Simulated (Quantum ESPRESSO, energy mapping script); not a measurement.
## NaNiO2: exchange couplings from total energies

Wanted: the magnetic order of NaNiO2, its couplings and an estimate of its ordering temperature, by PBE+U (3 eV), QE, GBRV.

Method: PBE with U = 3 eV on Ni d, ortho-atomic projectors; plane waves, U on orthogonalised atomic orbitals unless named otherwise, collinear spin, no spin–orbit coupling, in Quantum ESPRESSO 7.5.

Most raw output is cut from this account.

**1. The structure**

The structure is monoclinic, space group C2/m (No. 12). Conventional cell: a = 5.330 Å, b = 2.860 Å, c = 5.590 Å, α = 90.00°, β = 110.50°, γ = 90.00°. Nearest to Na lie 6 O at 2.29 to 2.34 Å. Nearest to Ni lie 6 O at 1.95 to 2.17 Å. Nearest to O lie 3 Ni at 1.95 to 2.17 Å and 3 Na at 2.29 to 2.34 Å. Farther neighbours and most contacts between anions are not listed.

As a file:

```cif
data_structure
_symmetry_space_group_name_H-M 'P 1'
_symmetry_Int_Tables_number 1
_cell_length_a 3.0244
_cell_length_b 3.0244
_cell_length_c 5.5900
_cell_angle_alpha 107.974
_cell_angle_beta 107.974
_cell_angle_gamma 56.435
_cell_volume 39.91
loop_
_atom_site_label
_atom_site_type_symbol
_atom_site_fract_x
_atom_site_fract_y
_atom_site_fract_z
_atom_site_occupancy
Na1 Na 0.50000 0.50000 0.50000 1
Ni2 Ni 0.00000 0.00000 0.00000 1
O3 O 0.27800 0.27800 0.79500 1
O4 O 0.72200 0.72200 0.20500 1
```

A Hubbard U penalises fractional filling of the shell. It raises the cost of virtual hops to the neighbours, so couplings that rest on such hops usually weaken. These runs use Quantum ESPRESSO.

**2. Parallel start in cell A (8 atoms)**

The parallel order is the zero of energy for this cell and mesh.

The potential files are GBRV's for PBE; pw.x takes the functional from them. The tables below number the atoms in the order of the source structure, while pw.in lists the atoms with a U first.

Input file pw.in:

```
&control
  calculation = 'scf'
  prefix = 'pw'
  outdir = './tmp/'
  pseudo_dir = './pseudo/'
  verbosity = 'low'
/
&system
  ibrav = 0
  nat = 8
  ntyp = 3
  ecutwfc = 45
  ecutrho = 360
  nbnd = 55
  occupations = 'smearing'
  smearing = 'fd'
  degauss = 0.00367493
  nspin = 2
  starting_magnetization(1) = 0.1111
/
&electrons
  conv_thr = 2.0e-08
  electron_maxstep = 120
  mixing_beta = 0.3
  mixing_mode = 'plain'
/
ATOMIC_SPECIES
  Ni 58.6934 Ni.upf
  Na 22.9898 Na.upf
  O 15.9990 O.upf
CELL_PARAMETERS angstrom
  2.66500000 -1.43000000 0.00000000
  -2.66500000 -4.29000000 0.00000000
  -0.70734074 1.43000000 -5.23599754
ATOMIC_POSITIONS crystal
  Ni 0.00000000 0.00000000 0.00000000
  Ni 0.50000000 0.50000000 0.00000000
  Na 0.25000000 0.75000000 0.50000000
  Na 0.75000000 0.25000000 0.50000000
  O 0.62200000 0.86100000 0.20500000
  O 0.12200000 0.36100000 0.20500000
  O 0.87800000 0.63900000 0.79500000
  O 0.37800000 0.13900000 0.79500000
K_POINTS automatic
  7 4 4 0 0 0
HUBBARD {ortho-atomic}
U Ni-3d 3
```

Run with:

```bash
$ OMP_NUM_THREADS=1 mpirun -n 8 pw.x -nk 8 -in pw.in > pw.out
```

Elapsed: 92 s, on 8 MPI ranks of Arm Neoverse V1, shared host; peak memory 1.2 GiB; 12 min of CPU time.

Spin moment in the sphere by atom:

| atom | spin moment in the sphere (μB) |
| --- | --- |
| Na1 | 0.003 |
| Na2 | 0.003 |
| Ni3 | 0.842 |
| Ni4 | 0.842 |
| O5 | 0.060 |
| O6 | 0.060 |
| O7 | 0.060 |
| O8 | 0.060 |

The run ends ferromagnetic.

**3. Run 2 (compensated +−; cell A, 8 atoms)**

This order reverses 2 of the 2 neighbours at 2.86 Å, 2 of the 4 neighbours at 3.02 Å and 2 of the 4 neighbours at 5.47 Å, counted for an average magnetic atom.

Edit pw.in of step 2 so:

```diff
@@ -10,6 +10,6 @@
   nat = 8
-  ntyp = 3
+  ntyp = 4
   ecutwfc = 45
   ecutrho = 360
-  nbnd = 55
+  nbnd = 52
   occupations = 'smearing'
@@ -19,2 +19,3 @@
   starting_magnetization(1) = 0.1111
+  starting_magnetization(2) = -0.1111
 /
@@ -27,3 +28,4 @@
 ATOMIC_SPECIES
-  Ni 58.6934 Ni.upf
+  Ni1 58.6934 Ni.upf
+  Ni2 58.6934 Ni.upf
   Na 22.9898 Na.upf
@@ -35,4 +37,4 @@
 ATOMIC_POSITIONS crystal
-  Ni 0.00000000 0.00000000 0.00000000
-  Ni 0.50000000 0.50000000 0.00000000
+  Ni1 0.00000000 0.00000000 0.00000000
+  Ni2 0.50000000 0.50000000 0.00000000
   Na 0.25000000 0.75000000 0.50000000
@@ -46,2 +48,3 @@
 HUBBARD {ortho-atomic}
-U Ni-3d 3
+U Ni1-3d 3
+U Ni2-3d 3
```

The job ended after 86 s (8 MPI ranks; peak memory 1.2 GiB).

Spin moment in the sphere by atom:

| atom | spin moment in the sphere (μB) |
| --- | --- |
| Na1 | 0.000 |
| Na2 | 0.000 |
| Ni3 | 0.839 |
| Ni4 | -0.839 |
| O5 | 0.096 |
| O6 | -0.096 |
| O7 | -0.096 |
| O8 | 0.096 |

The run ends antiferromagnetic, 3.73 meV a magnetic atom above the parallel order of its cell, a difference that unlike orbital or electronic states can set, not exchange alone.

**4. Run 3 (parallel; cell B, 8 atoms)**

A new cell needs its own zero of energy.

This run holds the same structure in another cell (a 3.024 → 2.860 Å, b 5.050 → 5.330 Å, c 5.474 → 5.590 Å, α 98.8 → 110.5°, β 103.7 → 90.0°, γ 93.6 → 90.0°).

Input file pw.in:

```
&control
  calculation = 'scf'
  prefix = 'pw'
  outdir = './tmp/'
  pseudo_dir = './pseudo/'
  verbosity = 'low'
/
&system
  ibrav = 0
  nat = 8
  ntyp = 3
  ecutwfc = 45
  ecutrho = 360
  nbnd = 55
  occupations = 'smearing'
  smearing = 'fd'
  degauss = 0.00367493
  nspin = 2
  starting_magnetization(1) = 0.1111
/
&electrons
  conv_thr = 2.0e-08
  electron_maxstep = 120
  mixing_beta = 0.3
  mixing_mode = 'plain'
/
ATOMIC_SPECIES
  Ni 58.6934 Ni.upf
  Na 22.9898 Na.upf
  O 15.9990 O.upf
CELL_PARAMETERS angstrom
  0.00000000 -2.86000000 0.00000000
  5.33000000 0.00000000 0.00000000
  -1.95765926 0.00000000 5.23599754
ATOMIC_POSITIONS crystal
  Ni 0.00000000 0.00000000 0.00000000
  Ni 0.50000000 0.50000000 0.00000000
  Na 0.00000000 0.50000000 0.50000000
  Na 0.50000000 0.00000000 0.50000000
  O 0.00000000 0.27800000 0.79500000
  O 0.50000000 0.77800000 0.79500000
  O 0.00000000 0.72200000 0.20500000
  O 0.50000000 0.22200000 0.20500000
K_POINTS automatic
  7 4 4 0 0 0
HUBBARD {ortho-atomic}
U Ni-3d 3
```

Elapsed: 60 s, on 8 MPI ranks; peak memory 1.2 GiB.

The run ends ferromagnetic. For each magnetic atom its energy differs from the parallel run of the first cell by 0.21 meV, an error that one common reference would have brought in.

**5. Compensated +− start in cell B (8 atoms)**

This order reverses 0 of the 2 neighbours at 2.86 Å, 4 of the 4 neighbours at 3.02 Å and 4 of the 4 neighbours at 5.47 Å, counted for an average magnetic atom.

Edit pw.in of step 4 so:

```diff
@@ -10,6 +10,6 @@
   nat = 8
-  ntyp = 3
+  ntyp = 4
   ecutwfc = 45
   ecutrho = 360
-  nbnd = 55
+  nbnd = 52
   occupations = 'smearing'
@@ -19,2 +19,3 @@
   starting_magnetization(1) = 0.1111
+  starting_magnetization(2) = -0.1111
 /
@@ -27,3 +28,4 @@
 ATOMIC_SPECIES
-  Ni 58.6934 Ni.upf
+  Ni1 58.6934 Ni.upf
+  Ni2 58.6934 Ni.upf
   Na 22.9898 Na.upf
@@ -35,4 +37,4 @@
 ATOMIC_POSITIONS crystal
-  Ni 0.00000000 0.00000000 0.00000000
-  Ni 0.50000000 0.50000000 0.00000000
+  Ni1 0.00000000 0.00000000 0.00000000
+  Ni2 0.50000000 0.50000000 0.00000000
   Na 0.00000000 0.50000000 0.50000000
@@ -46,2 +48,3 @@
 HUBBARD {ortho-atomic}
-U Ni-3d 3
+U Ni1-3d 3
+U Ni2-3d 3
```

It took 58 s on 8 MPI ranks; peak memory 1.2 GiB; 7.7 min of CPU time.

The run ends antiferromagnetic, 3.28 meV a magnetic atom above the parallel order of its cell, a difference that unlike orbital or electronic states can set, not exchange alone.

**6. Run 5 (parallel; cell C, 8 atoms)**

This run holds the same structure in another cell (b 5.330 → 3.024 Å, c 5.590 → 10.567 Å, α 110.5 → 96.8°, γ 90.0 → 118.2°).

Input file pw.in:

```
&control
  calculation = 'scf'
  prefix = 'pw'
  outdir = './tmp/'
  pseudo_dir = './pseudo/'
  verbosity = 'low'
/
&system
  ibrav = 0
  nat = 8
  ntyp = 3
  ecutwfc = 45
  ecutrho = 360
  nbnd = 55
  occupations = 'smearing'
  smearing = 'fd'
  degauss = 0.00367493
  nspin = 2
  starting_magnetization(1) = 0.1111
/
&electrons
  conv_thr = 2.0e-08
  electron_maxstep = 120
  mixing_beta = 0.3
  mixing_mode = 'plain'
/
ATOMIC_SPECIES
  Ni 58.6934 Ni.upf
  Na 22.9898 Na.upf
  O 15.9990 O.upf
CELL_PARAMETERS angstrom
  0.00000000 2.86000000 0.00000000
  2.66500000 -1.43000000 0.00000000
  -1.41468148 0.00000000 -10.47199508
ATOMIC_POSITIONS crystal
  Ni 0.50000000 0.00000000 0.50000000
  Ni 0.00000000 0.00000000 0.00000000
  Na 0.75000000 0.50000000 0.25000000
  Na 0.25000000 0.50000000 0.75000000
  O 0.38050000 0.76100000 0.10250000
  O 0.88050000 0.76100000 0.60250000
  O 0.11950000 0.23900000 0.39750000
  O 0.61950000 0.23900000 0.89750000
K_POINTS automatic
  8 8 2 0 0 0
HUBBARD {ortho-atomic}
U Ni-3d 3
```

Run time: 71 s. Hardware: 8 MPI ranks; peak memory 1.2 GiB; 9.5 min of CPU time.

The run ends ferromagnetic. For each magnetic atom its energy differs from the parallel run of the first cell by 0.18 meV, an error that one common reference would have brought in.

**7. Compensated +− start in cell C (8 atoms)**

This order reverses 0 of the 2 neighbours at 2.86 Å, 0 of the 4 neighbours at 3.02 Å and 4 of the 4 neighbours at 5.47 Å, counted for an average magnetic atom.

Edit pw.in of step 6 so:

```diff
@@ -10,6 +10,6 @@
   nat = 8
-  ntyp = 3
+  ntyp = 4
   ecutwfc = 45
   ecutrho = 360
-  nbnd = 55
+  nbnd = 52
   occupations = 'smearing'
@@ -19,2 +19,3 @@
   starting_magnetization(1) = 0.1111
+  starting_magnetization(2) = -0.1111
 /
@@ -27,3 +28,4 @@
 ATOMIC_SPECIES
-  Ni 58.6934 Ni.upf
+  Ni1 58.6934 Ni.upf
+  Ni2 58.6934 Ni.upf
   Na 22.9898 Na.upf
@@ -35,4 +37,4 @@
 ATOMIC_POSITIONS crystal
-  Ni 0.50000000 0.00000000 0.50000000
-  Ni 0.00000000 0.00000000 0.00000000
+  Ni1 0.50000000 0.00000000 0.50000000
+  Ni2 0.00000000 0.00000000 0.00000000
   Na 0.75000000 0.50000000 0.25000000
@@ -46,2 +48,3 @@
 HUBBARD {ortho-atomic}
-U Ni-3d 3
+U Ni1-3d 3
+U Ni2-3d 3
```

The job ended after 69 s (8 MPI ranks; peak memory 1.2 GiB; 9.1 min of CPU time).

The run ends antiferromagnetic, 0.12 meV a magnetic atom below the parallel order of its cell, a difference that unlike orbital or electronic states can set, not exchange alone.

**8. Order 7: parallel, cell D of 8 atoms**

This run holds the same structure in another cell (a 2.860 → 3.024 Å, b 3.024 → 5.050 Å, c 10.567 → 5.474 Å, α 96.8 → 106.9°, β 90.0 → 90.6°, γ 118.2 → 93.6°).

Input file pw.in:

```
&control
  calculation = 'scf'
  prefix = 'pw'
  outdir = './tmp/'
  pseudo_dir = './pseudo/'
  verbosity = 'low'
/
&system
  ibrav = 0
  nat = 8
  ntyp = 3
  ecutwfc = 45
  ecutrho = 360
  nbnd = 55
  occupations = 'smearing'
  smearing = 'fd'
  degauss = 0.00367493
  nspin = 2
  starting_magnetization(1) = 0.1111
/
&electrons
  conv_thr = 2.0e-08
  electron_maxstep = 120
  mixing_beta = 0.3
  mixing_mode = 'plain'
/
ATOMIC_SPECIES
  Ni 58.6934 Ni.upf
  Na 22.9898 Na.upf
  O 15.9990 O.upf
CELL_PARAMETERS angstrom
  -2.66500000 1.43000000 0.00000000
  2.66500000 4.29000000 0.00000000
  -0.70734074 -1.43000000 -5.23599754
ATOMIC_POSITIONS crystal
  Ni 0.50000000 0.50000000 0.00000000
  Ni 0.00000000 0.00000000 0.00000000
  Na 0.00000000 0.50000000 0.50000000
  Na 0.50000000 0.00000000 0.50000000
  O 0.48050000 0.24150000 0.20500000
  O 0.98050000 0.74150000 0.20500000
  O 0.51950000 0.75850000 0.79500000
  O 0.01950000 0.25850000 0.79500000
K_POINTS automatic
  7 5 4 0 0 0
HUBBARD {ortho-atomic}
U Ni-3d 3
```

Wall time 1.8 min (8 MPI ranks); peak memory 1.3 GiB; 14 min of CPU time.

The run ends ferromagnetic. For each magnetic atom its energy differs from the parallel run of the first cell by 0.10 meV, an error that one common reference would have brought in.

**9. Compensated +− start in cell D (8 atoms)**

Edit pw.in of step 8 so:

```diff
@@ -10,6 +10,6 @@
   nat = 8
-  ntyp = 3
+  ntyp = 4
   ecutwfc = 45
   ecutrho = 360
-  nbnd = 55
+  nbnd = 52
   occupations = 'smearing'
@@ -19,2 +19,3 @@
   starting_magnetization(1) = 0.1111
+  starting_magnetization(2) = -0.1111
 /
@@ -27,3 +28,4 @@
 ATOMIC_SPECIES
-  Ni 58.6934 Ni.upf
+  Ni1 58.6934 Ni.upf
+  Ni2 58.6934 Ni.upf
   Na 22.9898 Na.upf
@@ -35,4 +37,4 @@
 ATOMIC_POSITIONS crystal
-  Ni 0.50000000 0.50000000 0.00000000
-  Ni 0.00000000 0.00000000 0.00000000
+  Ni1 0.50000000 0.50000000 0.00000000
+  Ni2 0.00000000 0.00000000 0.00000000
   Na 0.00000000 0.50000000 0.50000000
@@ -46,2 +48,3 @@
 HUBBARD {ortho-atomic}
-U Ni-3d 3
+U Ni1-3d 3
+U Ni2-3d 3
```

Elapsed: 97 s, on 8 MPI ranks; peak memory 1.3 GiB; 13 min of CPU time.

The run ends antiferromagnetic, 3.39 meV a magnetic atom above the parallel order of its cell, a difference that unlike orbital or electronic states can set, not exchange alone.

**10. The fit**

Each energy difference is a sum of couplings weighted by the pairs that the order reverses. A few near shells are fitted to the differences by least squares. Energies are those extrapolated to zero occupation width, not the free energies F.

The orders that converged (zero: parallel moments in the same cell):

| order | atoms | energy (meV a magnetic atom) | moments (μB) | moments kept as typed | opposed neighbours at 2.86, 3.02, 5.47 Å |
| --- | --- | --- | --- | --- | --- |
| parallel in cell A | 8 | 0.00 | 0.84 | yes | 0, 0, 0 |
| compensated +− in cell A | 8 | 3.73 | 0.84 | yes | 2, 2, 2 |
| parallel in cell B | 8 | 0.00 | 0.84 | yes | 0, 0, 0 |
| compensated +− in cell B | 8 | 3.28 | 0.86 | yes | 0, 4, 4 |
| parallel in cell C | 8 | 0.00 | 0.84 | yes | 0, 0, 0 |
| compensated +− in cell C | 8 | -0.12 | 0.84 | yes | 0, 0, 4 |
| parallel in cell D | 8 | 0.00 | 0.84 | yes | 0, 0, 0 |
| compensated +− in cell D | 8 | 3.39 | 0.84 | yes | 2, 2, 2 |

Couplings from the energies, with E = −Σ J e·e over ordered pairs:

| pair | distance (Å) | neighbours | J (meV) |
| --- | --- | --- | --- |
| Ni–Ni | 2.86 | 2 | 0.481 |
| Ni–Ni | 3.02 | 4 | 0.425 |
| Ni–Ni | 5.47 | 4 | -0.0146 |

**11. Summary of results**

| Property | Result |
| --- | --- |
| couplings | not to be trusted |

What this shows: The warning signs here (open shells started apart) can come from unlike orbital states, and these open shells were not started from one set of occupation matrices, so the fitted couplings are not taken as the crystal's.

[Logs and program files are shortened in this print: banners, set-up blocks, solver, clock and traceback lines can be left out without a mark of their own.]

[Logs are printed without paths, hosts, clocks, repeated set-up lines and the standing remarks that a program may print on its own settings, such as how far it seeks lower states.]

[Hosts, paths, dates, database ids (printed as entryN), source tags and the programs' standing remarks are cut or masked in the printed files.]

[Where a cell is said to come from a database of computed structures, the database is the Materials Project.]
